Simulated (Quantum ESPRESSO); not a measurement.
The same kind of calculation was made for two systems.

**A.** CdF2, space group Fm-3m.

```
Cd F
1.0
    -2.64899    0.00000    2.64899
     0.00000    2.64899    2.64899
    -2.64899    2.64899    0.00000
Cd F
1 2
Cartesian
  0.0000 0.0000 0.0000
  -3.9735 3.9735 3.9735
  -1.3245 1.3245 1.3245
```

Method: DFT LDA, scalar-relativistic, plane waves, PseudoDojo norm-conserving pseudopotentials (Quantum ESPRESSO 8.0 development, patched). Run with cutoff 102 Ry, 8×8×8 k-mesh, fixed occupations, acoustic sum rule “simple”.

**B.** KMgF3, space group Pm-3m.

The structure is cubic, space group Pm-3m (No. 221). Conventional cell: a = 3.907 Å, b = 3.907 Å, c = 3.907 Å, α = 90.00°, β = 90.00°, γ = 90.00°. Nearest to K lie 12 F at 2.76 Å. Nearest to Mg lie 6 F at 1.95 Å. F has 2 Mg at 1.95 Å and 4 K at 2.76 Å nearest. Farther neighbours and most contacts between anions are not listed.

```
K Mg F
1.0
     3.90693    0.00000    0.00000
     0.00000    3.90693    0.00000
     0.00000    0.00000    3.90693
K Mg F
1 1 3
Direct
  0.50000 0.50000 0.50000
  0.00000 0.00000 0.00000
  0.50000 0.00000 0.00000
  0.00000 0.50000 0.00000
  0.00000 0.00000 0.50000
```

Computed with Quantum ESPRESSO 8.0 development, patched: DFT LDA, scalar-relativistic, plane waves, PseudoDojo norm-conserving pseudopotentials. Settings: cutoff 84 Ry, 8×8×8 k-mesh, fixed occupations, acoustic sum rule “simple”.

Which has the larger position of the strongest line, and by how much?

Light atoms and short, stiff bonds raise frequencies, and B has the shorter bonds (1.95 Å against 2.29 Å). B: 516 cm⁻¹, against 238 cm⁻¹ for A. The difference is 278 cm⁻¹, a factor of 2.2.

For A:

Degenerate modes summed, no LO-TO term. Infrared lines, with heights relative to the strongest:

```tsv
position (cm⁻¹)	lines merged	label	IR intensity, relative
238	3	T1u	100
319	3	T2g	0.0
```

For B:

Lines of the infrared spectrum (strongest = 100):

```tsv
position (cm⁻¹)	lines merged	label	IR intensity, relative
155	3	T1u	44
185	3	T2u	0.0
285	3	T1u	69
516	3	T1u	100
```

Wall times in the study that this comes from, which may hold more runs than are used here (LDA, k-mesh 8×8×8), on shared hosts:

| program | run | formula | atoms | cutoff | hardware | wall time |
| --- | --- | --- | --- | --- | --- | --- |
| Quantum ESPRESSO's pw.x | SCF | KMgF3 | 5 | 84 Ry | 4 MPI ranks of Intel Xeon at 2.70GHz | 31 s |
| Quantum ESPRESSO's ph.x | phonons by linear response | KMgF3 | 5 | 84 Ry | 4 MPI ranks of Intel Xeon at 2.70GHz | 35 min |
| Quantum ESPRESSO's dynmat.x | zone-centre modes, IR and Raman | KMgF3 | 5 | 84 Ry | 1 thread of Intel Xeon at 2.70GHz | 0.65 s |
| Quantum ESPRESSO's pw.x | SCF | CdF2 | 3 | 102 Ry | 4 MPI ranks of Intel Xeon at 2.70GHz | 16 s |
| Quantum ESPRESSO's ph.x | phonons by linear response | CdF2 | 3 | 102 Ry | 4 MPI ranks of Intel Xeon at 2.70GHz | 23 min |
| Quantum ESPRESSO's dynmat.x | zone-centre modes, IR and Raman | CdF2 | 3 | 102 Ry | 1 thread of Intel Xeon at 2.70GHz | 0.64 s |

Each time is that of one step. Some steps read the files of earlier runs, which need not all be listed here.

[Host names and launcher messages were left out of these logs when they were recorded.]

[Logs are printed without paths, hosts, clocks, repeated set-up lines and the standing remarks that a program may print on its own settings, such as how far it seeks lower states.]

[Hosts, paths, dates, database ids (printed as entryN), source tags and the programs' standing remarks are cut or masked in the printed files.]
